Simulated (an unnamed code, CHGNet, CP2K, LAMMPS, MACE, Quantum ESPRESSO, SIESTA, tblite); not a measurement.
## CP2K runs on Na+ PF6- in dimethyl sulfoxide and ethylene carbonate at 300 K (96 atoms)

Aim: run Na+ PF6- in dimethyl sulfoxide and ethylene carbonate at 300 K (96 atoms) in CP2K and see how near its forces come to a plane-wave reference.

Calculated with CP2K 2026.2; the method is named at each step.

## 1. Set-up

The cell holds 96 atoms: 19 C, 5 S, 14 O, 42 H, 2 P, 12 F and 2 Na. Its edges and angles: a = 10.520 Å, b = 10.520 Å, c = 10.520 Å, α = 90.0°, β = 90.0°, γ = 90.0°. 5 dimethyl sulfoxide, 3 ethylene carbonate, 2 Na+, 2 PF6- placed at random, at 1.41 g/cm³; overlaps pushed apart, then 10 ps at 550 K with stiff harmonic cages for PF6 and BF4 with UFF radii; Joung-Cheatham ions (J. Phys. Chem. B 112, 9020 (2008)); MMFF94 bonds, angles, torsions, charges and radii (Halgren, J. Comput. Chem. 17, 490 (1996)) in harmonic and 12-6 forms; charges of ions scaled by 0.8. Snapshot after 30 ps at 300 K and fixed volume.

The yardstick, on the same geometry:

```
method                                           : Kohn-Sham DFT, PBE, PAW, plane waves (unnamed code); cutoff 420 eV, Γ point, fermi-dirac smearing of 0.05 eV; PAW set soft_2
r.m.s. force component                           : 1.014 eV/Å
longest force                                    : 5.086 eV/Å
pressure                                         : 3.295 GPa
gap (highest filled to lowest empty level) : 4.07 eV
SCF cycles                                       : 10
time                                             : 11 s on 4 threads of Arm Neoverse V2, shared host
CPU time                                         : 39 s
```

## 2. PBE, DZVP-MOLOPT-SR, 1200/50 Ry, OT DIIS

Method: Kohn-Sham DFT, PBE, GTH-PBE pseudopotentials, Gaussian and plane waves, DZVP-MOLOPT-SR-GTH, orbital transformation.

input.inp

```
&GLOBAL
  PROJECT cell
  RUN_TYPE ENERGY_FORCE
  PRINT_LEVEL LOW
&END GLOBAL
&FORCE_EVAL
  METHOD QS
  STRESS_TENSOR ANALYTICAL
  &DFT
    BASIS_SET_FILE_NAME BASIS_MOLOPT
    POTENTIAL_FILE_NAME GTH_POTENTIALS
    &MGRID
      CUTOFF 1200
      REL_CUTOFF 50
      NGRIDS 5
    &END MGRID
    &QS
      EPS_DEFAULT 1.0E-12
    &END QS
    &SCF
      SCF_GUESS ATOMIC
      EPS_SCF 1.0E-06
      MAX_SCF 30
      &OT
        MINIMIZER DIIS
        PRECONDITIONER FULL_ALL
        ENERGY_GAP 0.001
      &END OT
      &OUTER_SCF
        EPS_SCF 1.0E-06
        MAX_SCF 8
      &END OUTER_SCF
      &PRINT
        &RESTART OFF
        &END RESTART
      &END PRINT
    &END SCF
    &XC
      &XC_FUNCTIONAL PBE
      &END XC_FUNCTIONAL
    &END XC
    &PRINT
      &MULLIKEN ON
      &END MULLIKEN
      &HIRSHFELD ON
        SHAPE_FUNCTION DENSITY
      &END HIRSHFELD
      &MO_CUBES
        NHOMO 1
        NLUMO 4
        WRITE_CUBE F
      &END MO_CUBES
    &END PRINT
  &END DFT
  &SUBSYS
    &CELL
      A 10.52015 0.00000 0.00000
      B 0.00000 10.52015 0.00000
      C 0.00000 0.00000 10.52015
    &END CELL
    &TOPOLOGY
      COORD_FILE_NAME structure.xyz
      COORD_FILE_FORMAT XYZ
    &END TOPOLOGY
    &KIND C
      BASIS_SET DZVP-MOLOPT-SR-GTH-q4
      POTENTIAL GTH-PBE-q4
    &END KIND
    &KIND S
      BASIS_SET DZVP-MOLOPT-SR-GTH-q6
      POTENTIAL GTH-PBE-q6
    &END KIND
    &KIND O
      BASIS_SET DZVP-MOLOPT-SR-GTH-q6
      POTENTIAL GTH-PBE-q6
    &END KIND
    &KIND H
      BASIS_SET DZVP-MOLOPT-SR-GTH-q1
      POTENTIAL GTH-PBE-q1
    &END KIND
    &KIND P
      BASIS_SET DZVP-MOLOPT-SR-GTH-q5
      POTENTIAL GTH-PBE-q5
    &END KIND
    &KIND F
      BASIS_SET DZVP-MOLOPT-SR-GTH-q7
      POTENTIAL GTH-PBE-q7
    &END KIND
    &KIND Na
      BASIS_SET DZVP-MOLOPT-SR-GTH-q9
      POTENTIAL GTH-PBE-q9
    &END KIND
  &END SUBSYS
  &PRINT
    &FORCES ON
    &END FORCES
    &STRESS_TENSOR ON
    &END STRESS_TENSOR
  &END PRINT
&END FORCE_EVAL
```

structure.xyz

```xyz
96

C 7.32497 1.26757 4.63339
S 7.34506 1.06338 2.88694
C 7.57619 9.74145 3.05116
O 5.98418 1.33143 2.26120
H 6.65999 2.12276 4.99644
H 6.95456 0.29404 5.05577
H 8.36362 1.35079 5.05725
H 8.52595 9.47550 3.51226
H 7.93545 9.30244 2.09772
H 6.76824 9.19714 3.55139
C 3.88614 2.39470 5.78345
S 2.94154 3.74475 6.62643
C 1.78706 2.62625 7.50834
O 3.77421 4.53334 7.61838
H 3.84080 2.54640 4.66421
H 4.89534 2.43973 6.09800
H 3.34120 1.41791 5.88960
H 1.31996 3.12722 8.36426
H 2.22501 1.69837 7.91063
H 0.99826 2.47266 6.76761
C 3.28050 2.75186 1.53731
S 2.12349 4.18344 1.22686
C 2.10866 4.69430 3.01423
O 2.83613 5.23504 0.42133
H 2.76985 2.10971 2.27414
H 3.47060 2.30128 0.56925
H 4.14368 3.03990 1.99452
H 1.47082 4.05573 3.59452
H 1.67523 5.71034 2.93986
H 3.13953 4.77752 3.38633
C 0.86665 7.64647 9.81288
S 10.07609 8.14849 0.46636
C 10.48722 9.97279 0.36105
O 8.72394 7.85392 10.49069
H 1.80705 8.03403 10.13101
H 0.91020 6.56762 9.82393
H 0.63405 7.94492 8.78790
H 9.58596 0.03366 0.82278
H 0.08385 10.31522 9.87095
H 0.97701 9.94322 0.95039
C 4.13295 10.04001 0.60607
S 5.23640 8.72120 1.07895
C 4.08087 8.07453 2.38376
O 5.24387 7.77292 10.44483
H 3.59705 10.51720 1.44263
H 4.67936 0.27626 10.51815
H 3.32700 9.70505 0.01946
H 3.59105 8.86102 2.86632
H 4.62066 7.52170 3.13427
H 3.41600 7.49413 1.84807
O 1.05643 1.08263 3.73076
C 0.77555 0.11446 4.39227
O 0.03829 0.09005 5.51550
C 0.28394 9.33243 6.02784
C 0.68949 8.50512 4.84474
O 1.17720 9.40165 3.97967
[... 36 atom lines left out ...]
F 5.74379 8.67376 6.06918
F 4.25866 7.14276 5.53381
Na 4.00734 5.99017 9.21060
Na 7.46510 7.76566 8.67555
```

The run is started by

```sh
OMP_NUM_THREADS=1 cp2k.psmp -i input.inp > output.txt
```

Numbers of over 12 decimals in the logs are rounded to 6 here.

What it wrote:

```text
CP2K| version string:                                       CP2K version 2026.2
 CP2K| Input file name                                                 input.inp
 GLOBAL| Basis set file name                                        BASIS_MOLOPT
 GLOBAL| Potential file name                                      GTH_POTENTIALS
 GLOBAL| Run type                                                   ENERGY_FORCE
 GLOBAL| Total number of message passing processes                             1
 GLOBAL| Number of threads for this process                                    1
 TOTAL NUMBERS AND MAXIMUM NUMBERS
  Total number of            - Atomic kinds:                                   7
                             - Atoms:                                         96
                             - Shell sets:                                    96
                             - Shells:                                       396
                             - Primitive Cartesian functions:                477
                             - Cartesian basis functions:                    956
                             - Spherical basis functions:                    904
  Maximum angular momentum of- Orbital basis functions:                        2
                             - Local part of the GTH pseudopotential:          2
                             - Non-local part of the GTH pseudopotential:      2
 SCF PARAMETERS         Density guess:                                    ATOMIC
                        max_scf:                                              30
                        eps_scf:                                        1.00E-06
                        Outer loop SCF in use
                        eps_scf                                         1.00E-06
                        max_scf                                                8
 Extrapolation method: initial_guess
 Number of electrons:                                                        344
[... lines left out ...]
  Step     Update method      Convergence         Total energy    Change
[... lines left out ...]
  Total energy:                                              -808.502007
[... lines left out ...]
  Preconditioner : FULL_ALL            : diagonalization, state selective
  Precond_solver : DEFAULT
  stepsize       :    0.15000000                  energy_gap     :    0.00100000
  eps_taylor     :   0.10000E-15                  max_taylor     :             4
  ----------------------------------- OT ---------------------------------------
  Step     Update method      Convergence         Total energy    Change
[...]
5 OT DIIS     0.15E+00    0.00000158      -808.5027432654 -1.90E-07
     6 OT DIIS     0.15E+00    0.00000065      -808.5027432775 -1.22E-08
  *** SCF run converged in     6 steps ***
  Electronic density on regular grids:       -343.9999999999        0.0000000001
  Core density on regular grids:              343.9999999998       -0.0000000002
  Total charge density on r-space grids:       -0.0000000001
  Total charge density g-space grids:          -0.0000000001
  Overlap energy of the core charge distribution:               2.12136e-05
  Self energy of the core charge distribution:              -2073.305949
  Core Hamiltonian energy:                                    591.336768
  Hartree energy:                                             857.276914
  Exchange-correlation energy:                               -183.810497
  Total energy:                                              -808.502743
  outer SCF iter =    2 RMS gradient =   0.65E-06 energy =       -808.5027432775
  outer SCF loop converged in   2 iterations or   36 steps
 !-----------------------------------------------------------------------------!
                     Mulliken Population Analysis
 #  Atom  Element  Kind  Atomic population                           Net charge
       1     C        1          4.324859                             -0.324859
       2     S        2          5.356237                              0.643763
       3     C        1          4.317096                             -0.317096
[...]
95     Na       7          8.288133                              0.711867
      96     Na       7          8.210462                              0.789538
 # Total charge                            344.000000                  0.000000
 !-----------------------------------------------------------------------------!
 !-----------------------------------------------------------------------------!
                           Hirshfeld Charges
  #Atom  Element  Kind  Ref Charge     Population                    Net charge
      1       C      1       4.000          4.140                        -0.140
      2       S      2       6.000          5.689                         0.311
      3       C      1       4.000          4.148                        -0.148
[...]
95       Na     7       9.000          8.727                         0.273
     96       Na     7       9.000          8.676                         0.324
  Total Charge                                                           -0.000
 !-----------------------------------------------------------------------------!
  Eigenvalues of the occupied subspace spin            1
      -1.88529022     -1.85229367     -0.97682158     -0.97026305
      -0.92692827     -0.91838777     -0.90542011     -0.90527409
      -0.89758409     -0.89445316     -0.89355871     -0.89246730
[...]
-0.02375582     -0.01831893     -0.01394863     -0.01102685
 Fermi Energy [eV] :   -0.300056
  Using OT eigensolver for additional unoccupied orbitals spin            1
  Lowest Eigenvalues of the unoccupied subspace spin            1
 WARNING : did not converge in ot_eigensolver
 number of iterations          299  exceeded maximum
 current gradient / target gradient   1.6597290885376795E-004  /    1.0000000000000001E-005
       0.13657455      0.15584102      0.16083487      0.16415635
 HOMO - LUMO gap [eV] :    4.016438
 ENERGY| Total FORCE_EVAL ( QS ) energy [hartree]           -808.502743
 FORCES| Atomic forces [hartree/bohr]
 FORCES|   Atom     x               y               z               |f|
 FORCES|      1 -1.52073769E-02 -4.93280346E-03  5.08225218E-02   5.32778151E-02
 FORCES|      2  1.43676210E-02 -1.65628625E-02 -2.63041355E-02   3.42441892E-02
 FORCES|      3  2.57958698E-02 -5.28671386E-03 -2.13686070E-02   3.39115556E-02
[...]
FORCES|     95  9.09924486E-03 -9.16627274E-04  7.56897528E-03   1.18712194E-02
 FORCES|     96 -5.84220556E-03 -1.82779828E-02 -2.85235878E-04   1.91910755E-02
 FORCES| Sum     9.02574106E-03 -6.21741108E-03  1.39641269E-03
 FORCES| Total atomic force                                       1.10485370E-02
 STRESS| Analytical stress tensor [bar]
 STRESS|                        x                   y                   z
 STRESS|      x        3.46561801760E+04   7.89911650740E+03   9.28917200473E+03
 STRESS|      y        7.89911650740E+03   3.82830400774E+04   3.19352704559E+03
 STRESS|      z        9.28917200473E+03   3.19352704559E+03   4.61208853787E+04
 STRESS| 1/3 Trace                                             3.96867018774E+04
```

Banners, paths, timers and routine set-up lines are dropped from the logs unmarked, and long logs keep their key lines alone; longer cuts are marked.

The solver for the empty levels stopped short of its threshold, so the gap is rough.

Compared with the plane-wave run:

```yaml
r_m_s_force_component: 1.08 eV/Å
r_m_s_difference_of_force_components: 134.4 meV/Å
longest_difference_of_force_vectors: 532.6 meV/Å
force_difference_over_r_m_s_force: 13.26 %
slope_of_forces_against_the_reference_s: 1.058
correlation_of_force_components: 0.9937
spacing_of_highest_filled_and_lowest_empty_level: 4.016 eV
gap_difference: -0.0533 eV
pressure: 3.969 GPa
pressure_difference: 0.674 GPa
```

Length of the force difference by element (eV/Å):

| element | atoms | mean | most |
| --- | --- | --- | --- |
| C | 19 | 0.17 | 0.44 |
| F | 12 | 0.26 | 0.31 |
| H | 42 | 0.058 | 0.13 |
| Na | 2 | 0.27 | 0.29 |
| O | 14 | 0.40 | 0.53 |
| P | 2 | 0.087 | 0.14 |
| S | 5 | 0.40 | 0.46 |

A closer look about O63, which bears the longest force: 11 atoms, nearest first, numbered in the order of the input, with positions taken from that point.

| atom | x | y | z | distance (Å) | bonds | Hirshfeld charge (e) | Fx | Fy | Fz (eV/Å) |
| --- | --- | --- | --- | --- | --- | --- | --- | --- | --- |
| O63 | 0.00 | 0.00 | 0.00 | 0.00 | 2 | -0.07 | 4.21 | -2.98 | -0.40 |
| C64 | -0.99 | 0.87 | 0.23 | 1.33 | 4 | -0.02 | -2.77 | 2.71 | 1.76 |
| C62 | -0.52 | -0.95 | -0.82 | 1.35 | 3 | 0.27 | 0.14 | 0.82 | -1.08 |
| H67 | -1.57 | 0.37 | 0.99 | 1.89 | 1 | 0.03 | -0.98 | 0.44 | 0.85 |
| H68 | -0.73 | 1.86 | 0.53 | 2.07 | 1 | 0.05 | 0.94 | 0.56 | 0.62 |
| O66 | -1.56 | -0.38 | -1.48 | 2.18 | 2 | -0.07 | -0.80 | -1.62 | -1.19 |
| C65 | -1.73 | 0.95 | -1.03 | 2.23 | 4 | 0.00 | 0.20 | 1.80 | -0.91 |
| O61 | -0.09 | -2.06 | -1.02 | 2.30 | 2 | -0.21 | 0.25 | 0.43 | 0.08 |
| H70 | -1.31 | 1.72 | -1.75 | 2.78 | 1 | 0.05 | -0.16 | -1.00 | 0.46 |
| H38 | 1.41 | -1.25 | 2.17 | 2.87 | 1 | 0.05 | 1.88 | -0.87 | -0.32 |
| H39 | 2.42 | -1.49 | 0.70 | 2.93 | 1 | 0.04 | 0.21 | 0.14 | -0.81 |

Forces lie 13 % from the reference's.

The forces add up to 0.57 eV/Å instead of zero, usually a sign of too coarse a grid.

## 3. PBE, DZVP-MOLOPT-SR, 1200/50 Ry, TRS4 filter 1e-03, SCF 1e-04

Method: Kohn-Sham DFT, PBE, GTH-PBE pseudopotentials, Gaussian and plane waves, DZVP-MOLOPT-SR-GTH, linear-scaling purification of the density matrix.

input.inp: that of step 2 with these lines changed.

```diff
@@ -17,22 +17,14 @@
     &QS
-      EPS_DEFAULT 1.0E-12
+      EPS_DEFAULT 1.0E-10
+      LS_SCF T
     &END QS
-    &SCF
-      SCF_GUESS ATOMIC
-      EPS_SCF 1.0E-06
-      MAX_SCF 30
-      &OT
-        MINIMIZER DIIS
-        PRECONDITIONER FULL_ALL
-        ENERGY_GAP 0.001
-      &END OT
-      &OUTER_SCF
-        EPS_SCF 1.0E-06
-        MAX_SCF 8
-      &END OUTER_SCF
-      &PRINT
-        &RESTART OFF
-        &END RESTART
-      &END PRINT
-    &END SCF
+    &LS_SCF
+      PURIFICATION_METHOD TRS4
+      EPS_FILTER 1.0E-03
+      EPS_SCF 1.0E-04
+      MAX_SCF 60
+      S_PRECONDITIONER ATOMIC
+      MIXING_FRACTION 0.45
+      REPORT_ALL_SPARSITIES F
+    &END LS_SCF
     &XC
@@ -44,10 +36,2 @@
       &END MULLIKEN
-      &HIRSHFELD ON
-        SHAPE_FUNCTION DENSITY
-      &END HIRSHFELD
-      &MO_CUBES
-        NHOMO 1
-        NLUMO 4
-        WRITE_CUBE F
-      &END MO_CUBES
     &END PRINT
@@ -60,6 +44,29 @@
     &END CELL
-    &TOPOLOGY
-      COORD_FILE_NAME structure.xyz
-      COORD_FILE_FORMAT XYZ
-    &END TOPOLOGY
+    &COORD
+      C 7.32497 1.26757 4.63339
+      S 7.34506 1.06338 2.88694
+      C 7.57619 9.74145 3.05116
+      O 5.98418 1.33143 2.26120
+      H 6.65999 2.12276 4.99644
+      H 6.95456 0.29404 5.05577
+      H 8.36362 1.35079 5.05725
+      H 8.52595 9.47550 3.51226
+      H 7.93545 9.30244 2.09772
+      H 6.76824 9.19714 3.55139
+      C 3.88614 2.39470 5.78345
+      S 2.94154 3.74475 6.62643
+      C 1.78706 2.62625 7.50834
+      O 3.77421 4.53334 7.61838
+      H 3.84080 2.54640 4.66421
+      H 4.89534 2.43973 6.09800
+      H 3.34120 1.41791 5.88960
+      H 1.31996 3.12722 8.36426
+      H 2.22501 1.69837 7.91063
+      H 0.99826 2.47266 6.76761
+[... 72 atom lines left out ...]
+      F 5.74379 8.67376 6.06918
+      F 4.25866 7.14276 5.53381
+      Na 4.00734 5.99017 9.21060
+      Na 7.46510 7.76566 8.67555
+    &END COORD
     &KIND C
```

What it wrote:

```text
CP2K| version string:                                       CP2K version 2026.2
 CP2K| Input file name                                                 input.inp
 GLOBAL| Basis set file name                                        BASIS_MOLOPT
 GLOBAL| Potential file name                                      GTH_POTENTIALS
 GLOBAL| Run type                                                   ENERGY_FORCE
 GLOBAL| Total number of message passing processes                             1
 GLOBAL| Number of threads for this process                                    1
 TOTAL NUMBERS AND MAXIMUM NUMBERS
  Total number of            - Atomic kinds:                                   7
                             - Atoms:                                         96
[... lines left out ...]
 Re-scaling the density matrix to get the right number of electrons
[... lines left out ...]
 SCF run converged in     6 steps.
 !-----------------------------------------------------------------------------!
                     Mulliken Population Analysis
 #  Atom  Element  Kind  Atomic population                           Net charge
       1     C        1          4.359388                             -0.359388
       2     S        2          5.476035                              0.523965
       3     C        1          4.365444                             -0.365444
[...]
95     Na       7          8.309929                              0.690071
      96     Na       7          8.217492                              0.782508
 # Total charge                            343.863874                  0.136126
 !-----------------------------------------------------------------------------!
 ENERGY| Total FORCE_EVAL ( QS ) energy [hartree]           -808.285565
 FORCES| Atomic forces [hartree/bohr]
 FORCES|   Atom     x               y               z               |f|
 FORCES|      1 -1.20861986E-02  1.00976373E-03  4.70542895E-02   4.85922008E-02
 FORCES|      2 -2.20502083E-02  4.54297277E-03 -5.44605613E-02   5.89304932E-02
 FORCES|      3  1.96326528E-02 -2.69294390E-03 -2.02520701E-02   2.83344198E-02
[...]
FORCES|     95  8.93910662E-03  3.31261570E-03  8.25417790E-03   1.26100160E-02
 FORCES|     96 -3.10729079E-03 -1.65680477E-02 -3.83223594E-03   1.72870325E-02
 FORCES| Sum     9.04872831E-03 -6.21431362E-03  1.39398101E-03
 FORCES| Total atomic force                                       1.10652773E-02
 STRESS| Analytical stress tensor [bar]
 STRESS|                        x                   y                   z
 STRESS|      x        4.45091324036E+04   5.95549098315E+02   1.51429409756E+03
 STRESS|      y        5.95549098315E+02   5.52563355013E+04  -2.66928236714E+03
 STRESS|      z        1.51429409756E+03  -2.66928236714E+03   5.04638651667E+04
 STRESS| 1/3 Trace                                             5.00764443572E+04
```

Numbers from this run, and their distance from the reference:

```
r.m.s. force component                          : 1.348 eV/Å
r.m.s. difference of force components           : 913.9 meV/Å
longest difference of force vectors             : 7902 meV/Å
force difference over r.m.s. force              : 90.12 %
slope of forces against the reference's         : 0.9773
correlation of force components                 : 0.7352
pressure                                        : 5.008 GPa
pressure difference                             : 1.713 GPa
energy less the same-level run's                : 61.56 meV/atom
r.m.s. force difference from the same-level run : 963.3 meV/Å
```

This is a coarse setting, run to see what it loses.

Against the first run (13 %), the force difference from the reference is 90 % (6 SCF steps against 36).

The forces add up to 0.57 eV/Å instead of zero, usually a sign of too coarse a grid.

(Continued in part 2 of 2.)

[Also dropped from logs without a mark: logging warnings of Python, and SIESTA's first energy breakdown and zero terms.]

[Logs are printed without paths, hosts, clocks, repeated set-up lines and the standing remarks that a program may print on its own settings, such as how far it seeks lower states.]

[Hosts, paths, dates, database ids (printed as entryN), source tags and the programs' standing remarks are cut or masked in the printed files.]

[The MMFF94 radii named for the starting cell were scaled by 0.96; in molecules described by MMFF94, hydrogen bound to N, O or S took a small fixed 12-6 site in their place.]

[This study's Quantum ESPRESSO runs used version 7.5.]
